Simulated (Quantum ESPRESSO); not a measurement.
# Collinear magnetic orders of NaFeAs with Quantum ESPRESSO

Aim: find out which collinear order of NaFeAs costs least.

Program: Quantum ESPRESSO 7.5. Level of theory: PBEsol; plane waves with GBRV 1.5 PBEsol potentials, no spin-orbit coupling. Results are calculated unless marked as measured.

**1. Set-up**

The structure is tetragonal, space group P4/nmm (No. 129). Conventional cell: a = 3.877 Å, b = 3.877 Å, c = 7.322 Å, α = 90.00°, β = 90.00°, γ = 90.00°. Nearest to Na lie 5 As at 2.94 to 3.14 Å and 4 Fe at 3.26 Å. Nearest to Fe lie 4 As at 2.49 Å and 4 Fe at 2.74 Å and 4 Na at 3.26 Å. Nearest to As lie 4 Fe at 2.49 Å and 5 Na at 2.94 to 3.14 Å. Farther neighbours are not listed.

The cell comes from Materials Project 2023-11-01, a database of computed structures, and need not be the stable phase.

**2. Run 1, typed as ferro ++**

The signs are those of the starting moments on the seeded atoms, the atoms that are given a moment.

pw.in

```
&CONTROL
  calculation = 'scf'
  prefix = 'pwscf'
  outdir = './tmp'
  pseudo_dir = './pseudo'
  disk_io = 'nowf'
/
&SYSTEM
  ibrav = 0
  nat = 6
  ntyp = 3
  ecutwfc = 40
  ecutrho = 280
  nbnd = 43
  occupations = 'smearing'
  smearing = 'fd'
  degauss = 0.00734986
  nspin = 2
  starting_magnetization(1) = 0
  starting_magnetization(2) = 0.175
  starting_magnetization(3) = 0
/
&ELECTRONS
  conv_thr = 1.2d-08
  electron_maxstep = 150
  mixing_beta = 0.3
/
ATOMIC_SPECIES
Na     22.9898 na_pbesol_v1.5.uspp.F.UPF
Fe     55.8450 fe_pbesol_v1.5.uspp.F.UPF
As     74.9216 as_pbesol_v1.uspp.F.UPF
CELL_PARAMETERS angstrom
   3.8767677200    0.0000000000    0.0000000000
   0.0000000000    3.8767677200    0.0000000000
   0.0000000000    0.0000000000    7.3221662300
ATOMIC_POSITIONS crystal
Na      0.0000000000    0.5000000000    0.3571843000
Na      0.5000000000    0.0000000000    0.6428157000
Fe      0.0000000000    0.0000000000    0.0000000000
Fe      0.5000000000    0.5000000000    0.0000000000
As      0.5000000000    0.0000000000    0.2137191700
As      0.0000000000    0.5000000000    0.7862808300
K_POINTS automatic
8 8 4 0 0 0
```

The run is started by

```console
$ OMP_NUM_THREADS=1 mpirun -n 4 pw.x -nk 4 -in pw.in > pw.out
```

The program printed:

```text
Program PWSCF v.7.5 starts

     Message from routine setup:
     using ibrav=0 with symmetry is DISCOURAGED, use correct ibrav instead

     K-points division:     npool     =       4
     Subspace diagonalization in iterative solution of the eigenvalue problem:

     G-vector sticks info
     --------------------
     sticks:   dense  smooth     PW     G-vecs:    dense   smooth      PW
     Sum        1201     673    213                58881    25375    4251

     Using Slab Decomposition

     bravais-lattice index     =            0
     lattice parameter (alat)  =       7.3260  a.u.
     unit-cell volume          =     742.6356 (a.u.)^3
     number of atoms/cell      =            6
     number of atomic types    =            3
     number of electrons       =        60.00
     number of Kohn-Sham states=           43
     kinetic-energy cutoff     =      40.0000  Ry
     charge density cutoff     =     280.0000  Ry
     scf convergence threshold =      1.2E-08
     mixing beta               =       0.3000
     number of iterations used =            8  plain     mixing
     Exchange-correlation= SLA  PW   PSX  PSC
                           (   1   4  10   8   0   0   0)

     celldm(1)=   7.326029  celldm(2)=   0.000000  celldm(3)=   0.000000
     celldm(4)=   0.000000  celldm(5)=   0.000000  celldm(6)=   0.000000

     crystal axes: (cart. coord. in units of alat)
               a(1) = (   1.000000   0.000000   0.000000 )
               a(2) = (   0.000000   1.000000   0.000000 )
               a(3) = (   0.000000   0.000000   1.888730 )

     reciprocal axes: (cart. coord. in units 2 pi/alat)
               b(1) = (  1.000000  0.000000  0.000000 )
               b(2) = (  0.000000  1.000000  0.000000 )
               b(3) = (  0.000000  0.000000  0.529456 )

     PseudoPot. # 1 for Na read from file:
     na_pbesol_v1.5.uspp.F.UPF
     Pseudo is Ultrasoft, Zval =  9.0
     Generated by new atomic code, or converted to UPF format
     Using radial grid of  819 points,  5 beta functions with:
                l(1) =   0
                l(2) =   0
                l(3) =   1
                l(4) =   1
                l(5) =   2
     Q(r) pseudized with  8 coefficients,  rinner =    1.250   1.250   1.250
                                                       1.250   1.250

     PseudoPot. # 2 for Fe read from file:
     fe_pbesol_v1.5.uspp.F.UPF
     Pseudo is Ultrasoft + core correction, Zval = 16.0
     Generated by new atomic code, or converted to UPF format
     Using radial grid of  861 points,  6 beta functions with:
                l(1) =   0
                l(2) =   0
                l(3) =   1
                l(4) =   1
                l(5) =   2
                l(6) =   2
     Q(r) pseudized with  8 coefficients,  rinner =    1.000   1.000   1.000
                                                       1.000   1.000

     PseudoPot. # 3 for As read from file:
     as_pbesol_v1.uspp.F.UPF
     Pseudo is Ultrasoft + core correction, Zval =  5.0
     Generated by new atomic code, or converted to UPF format
     Using radial grid of  875 points,  6 beta functions with:
                l(1) =   0
                l(2) =   0
                l(3) =   1
                l(4) =   1
                l(5) =   2
                l(6) =   2
     Q(r) pseudized with  8 coefficients,  rinner =    1.300   1.300   1.300
                                                       1.300   1.300

     atomic species   valence    mass     pseudopotential
     Na                9.00    22.98980     Na( 1.00)
     Fe               16.00    55.84500     Fe( 1.00)
     As                5.00    74.92160     As( 1.00)

     Starting magnetic structure
     atomic species   magnetization
     Na              0.000
     Fe              0.175
     As              0.000

     16 Sym. Ops., with inversion, found ( 8 have fractional translation)

   Cartesian axes

     site n.     atom                  positions (alat units)
         1        Na     tau(   1) = (   0.0000000   0.5000000   0.6746246  )
         2        Na     tau(   2) = (   0.5000000   0.0000000   1.2141051  )
         3        Fe     tau(   3) = (   0.0000000   0.0000000   0.0000000  )
         4        Fe     tau(   4) = (   0.5000000   0.5000000   0.0000000  )
         5        As     tau(   5) = (   0.5000000   0.0000000   0.4036577  )
         6        As     tau(   6) = (   0.0000000   0.5000000   1.4850719  )

     number of k points=    45  Fermi-Dirac smearing, width (Ry)=  0.0073
                       cart. coord. in units 2pi/alat
        k(    1) = (   0.0000000   0.0000000   0.0000000), wk =   0.0039062
        k(    2) = (   0.0000000   0.0000000   0.1323641), wk =   0.0078125
        k(    3) = (   0.0000000   0.0000000  -0.2647282), wk =   0.0039062
        k(    4) = (   0.0000000   0.1250000   0.0000000), wk =   0.0156250
        k(    5) = (   0.0000000   0.1250000   0.1323641), wk =   0.0312500
        [... 40 further k-points ...]

     Dense  grid:    58881 G-vectors     FFT dimensions: (  40,  40,  75)

     Smooth grid:    25375 G-vectors     FFT dimensions: (  30,  30,  60)

     Check: negative core charge=   -0.000017
     Generating pointlists ...
     new r_m :   0.3124 (alat units)  2.2884 (a.u.) for type    1
     new r_m :   0.2651 (alat units)  1.9419 (a.u.) for type    2
     new r_m :   0.2651 (alat units)  1.9419 (a.u.) for type    3

     Initial potential from superposition of free atoms

     starting charge      57.9867, renormalised to      60.0000
     Starting wfcs are   44 randomized atomic wfcs

     Self-consistent Calculation

     iteration #  1     ecut=    40.00 Ry     beta= 0.30
     Davidson diagonalization with overlap
     ethr =  1.00E-02,  avg # of iterations =  4.9

     total energy              =    -768.74406171 Ry
     estimated scf accuracy    <       6.73429102 Ry

     total magnetization       =     2.04 Bohr mag/cell
     absolute magnetization    =     2.90 Bohr mag/cell

     iteration #  2     ecut=    40.00 Ry     beta= 0.30
     Davidson diagonalization with overlap
     ethr =  1.00E-02,  avg # of iterations =  2.7

     total energy              =    -767.95008995 Ry
     estimated scf accuracy    <      32.38573002 Ry

     total magnetization       =     1.68 Bohr mag/cell
     absolute magnetization    =     2.23 Bohr mag/cell

     iteration #  3     ecut=    40.00 Ry     beta= 0.30
     Davidson diagonalization with overlap
     ethr =  1.00E-02,  avg # of iterations =  2.1

     total energy              =    -770.70532271 Ry
     estimated scf accuracy    <       0.48070012 Ry

     total magnetization       =     3.54 Bohr mag/cell
     absolute magnetization    =     3.99 Bohr mag/cell

     [... further iterations left out ...]

     iteration # 13     ecut=    40.00 Ry     beta= 0.30
     Davidson diagonalization with overlap
     ethr =  5.63E-09,  avg # of iterations =  4.6

     total energy              =    -770.78411122 Ry
     estimated scf accuracy    <       0.00000206 Ry

     total magnetization       =     4.91 Bohr mag/cell
     absolute magnetization    =     5.33 Bohr mag/cell

     iteration # 14     ecut=    40.00 Ry     beta= 0.30
     Davidson diagonalization with overlap
     ethr =  3.44E-09,  avg # of iterations =  1.9

     total energy              =    -770.78411285 Ry
     estimated scf accuracy    <       0.00000005 Ry

     total magnetization       =     4.92 Bohr mag/cell
     absolute magnetization    =     5.33 Bohr mag/cell

     iteration # 15     ecut=    40.00 Ry     beta= 0.30
     Davidson diagonalization with overlap
     ethr =  7.97E-11,  avg # of iterations =  3.7

     total energy              =    -770.78411294 Ry
     estimated scf accuracy    <       0.00000003 Ry

     total magnetization       =     4.92 Bohr mag/cell
     absolute magnetization    =     5.33 Bohr mag/cell

     iteration # 16     ecut=    40.00 Ry     beta= 0.30
     Davidson diagonalization with overlap
     ethr =  4.69E-11,  avg # of iterations =  2.3

     Magnetic moment per site  (integrated on atomic sphere of radius R)
     atom   1 (R=0.312)  charge=  8.2786  magn=  0.0098
     atom   2 (R=0.312)  charge=  8.2786  magn=  0.0098
     atom   3 (R=0.265)  charge= 14.3459  magn=  2.4293
     atom   4 (R=0.265)  charge= 14.3459  magn=  2.4293
     atom   5 (R=0.265)  charge=  2.8128  magn= -0.0499
     atom   6 (R=0.265)  charge=  2.8128  magn= -0.0499

     End of self-consistent calculation

     [... lines left out ...]
     the Fermi energy is     7.9324 ev

!    total energy              =    -770.78411301 Ry
     estimated scf accuracy    <          7.5E-09 Ry
     smearing contrib. (-TS)   =      -0.00972131 Ry
     internal energy E=F+TS    =    -770.77439170 Ry

     The total energy is F=E-TS. E is the sum of the following terms:
     one-electron contribution =    -619.81845608 Ry
     hartree contribution      =     327.84918130 Ry
     xc contribution           =    -148.71222918 Ry
     ewald contribution        =    -330.09288774 Ry

     total magnetization       =     4.92 Bohr mag/cell
     absolute magnetization    =     5.33 Bohr mag/cell

     convergence has been achieved in  16 iterations

=------------------------------------------------------------------------------=
   JOB DONE.
=------------------------------------------------------------------------------=
```

It took 96 s on 4 MPI ranks of Arm Neoverse V1, shared host; peak memory 0.75 GiB.

Spin moment in the atom's sphere by atom:

| atom | spin moment in the atom's sphere (μB) |
| --- | --- |
| Na1 | 0.01 |
| Na2 | 0.01 |
| Fe3 | 2.43 |
| Fe4 | 2.43 |
| As5 | -0.05 |
| As6 | -0.05 |

Read from the output:

* smearing term TS: 0.1323 eV
* magnetization: 4.922 μB
* absolute magnetization: 5.334 μB
* final state: ferromagnetic

Spin density in the ac plane at fractional y = 0.000, with atoms of Na and Fe and As within 0.2 Å of it.

Values in e/Å³, 24 rows by 14 columns, each cell a mean:
```
4.0 2.7 0.8 0.2 0.0 0.0 0.0 0.0 0.0 0.0 0.1 0.3 1.2 3.2
1.0 0.7 0.3 0.1 0.0 0.0 0.0 0.0 0.0 0.0 0.0 0.1 0.4 0.8
0.2 0.1 0.1 0.0 0.0 0.0 0.0 0.0 0.0 0.0 0.0 0.0 0.1 0.2
0.0 0.0 0.0 0.0 0.0 0.0 0.0 0.0 0.0 0.0 0.0 0.0 0.0 0.0
0.0 0.0 0.0 0.0 0.0 0.0 0.0 0.0 0.0 0.0 0.0 0.0 0.0 0.0
0.0 0.0 0.0 0.0 0.0 0.0 0.0 0.0 0.0 0.0 0.0 0.0 0.0 0.0
0.0 0.0 0.0 0.0 0.0 0.0 0.0 0.0 0.0 0.0 0.0 0.0 0.0 0.0
0.0 0.0 0.0 0.0 0.0 0.0 0.0 0.0 0.0 0.0 0.0 0.0 0.0 0.0
0.0 0.0 0.0 0.0 0.0 0.0 0.0 0.0 0.0 0.0 0.0 0.0 0.0 0.0
0.0 0.0 0.0 0.0 0.0 0.0 0.0 0.0 0.0 0.0 0.0 0.0 0.0 0.0
0.0 0.0 0.0 0.0 0.0 0.0 0.0 0.0 0.0 0.0 0.0 0.0 0.0 0.0
0.0 0.0 0.0 0.0 0.0 0.0 0.0 0.0 0.0 0.0 0.0 0.0 0.0 0.0
0.0 0.0 0.0 0.0 0.0 0.0 0.0 0.0 0.0 0.0 0.0 0.0 0.0 0.0
0.0 0.0 0.0 0.0 0.0 0.0 0.0 0.0 0.0 0.0 0.0 0.0 0.0 0.0
0.0 0.0 0.0 0.0 0.0 0.0 0.0 0.0 0.0 0.0 0.0 0.0 0.0 0.0
0.0 0.0 0.0 0.0 0.0 0.0 0.0 0.0 0.0 0.0 0.0 0.0 0.0 0.0
0.0 0.0 0.0 0.0 0.0 0.0 0.0 0.0 0.0 0.0 0.0 0.0 0.0 0.0
0.0 0.0 0.0 0.0 0.0 0.0 0.0 0.0 0.0 0.0 0.0 0.0 0.0 0.0
0.0 0.0 0.0 0.0 0.0 0.0 0.0 0.0 0.0 0.0 0.0 0.0 0.0 0.0
0.0 0.0 0.0 0.0 0.0 0.0 0.0 0.0 0.0 0.0 0.0 0.0 0.0 0.0
0.1 0.0 0.0 0.0 0.0 0.0 0.0 0.0 0.0 0.0 0.0 0.0 0.0 0.1
0.3 0.2 0.1 0.0 0.0 0.0 0.0 0.0 0.0 0.0 0.0 0.0 0.1 0.3
1.8 1.2 0.4 0.1 0.0 0.0 0.0 0.0 0.0 0.0 0.0 0.2 0.6 1.5
4.9 3.4 0.9 0.2 0.0 0.0 0.0 0.0 0.0 0.0 0.1 0.3 1.5 4.0
```
Columns run along a (3.9 Å), rows up along c (7.3 Å). Atoms in or near the plane, at fractional coordinates: Na at (0.50, 0.64), Fe at (0.00, 0.00), As at (0.50, 0.21).

Valence density in the ac plane at fractional y = 0.000, with atoms of Na and Fe and As within 0.2 Å of it. It is the smooth field of the valence electrons, not physical close to the nuclei.

Ten steps, logarithmic in the rise over the least value, from '_' (0 e/Å³) to '@' (31 e/Å³), each cell a mean:
```
@@%%++::..__________..--**%%
##++--..______________..==**
--::..________________....::
....______________________..
____________________________
______________..____________
__________::--==--..________
________..==##%%##--________
________..++%%@@%%==..______
________..==##%%**--________
__________..----::..________
____________________________
____________________________
____________________________
____________......__________
________..............______
______....::::::::::..______
______..::........::....____
____....::..::==::..::..____
____....::....--....::....__
........::::......::........
==--::......::::::......::--
%%##==::..............::++##
@@%%++::....______....--##@@
```
Columns run along a (3.9 Å), rows up along c (7.3 Å). Atoms in or near the plane, at fractional coordinates: Na at (0.50, 0.64), Fe at (0.00, 0.00), As at (0.50, 0.21).

[end of part 1 of 2]

[Logs and program files are shortened in this print: banners, set-up blocks, solver, clock and traceback lines can be left out without a mark of their own.]

[Logs are printed without paths, hosts, clocks, repeated set-up lines and the standing remarks that a program may print on its own settings, such as how far it seeks lower states.]

[Hosts, paths, dates, database ids (printed as entryN), source tags and the programs' standing remarks are cut or masked in the printed files.]

[Where a cell is said to come from a database of computed structures, the database is the Materials Project.]
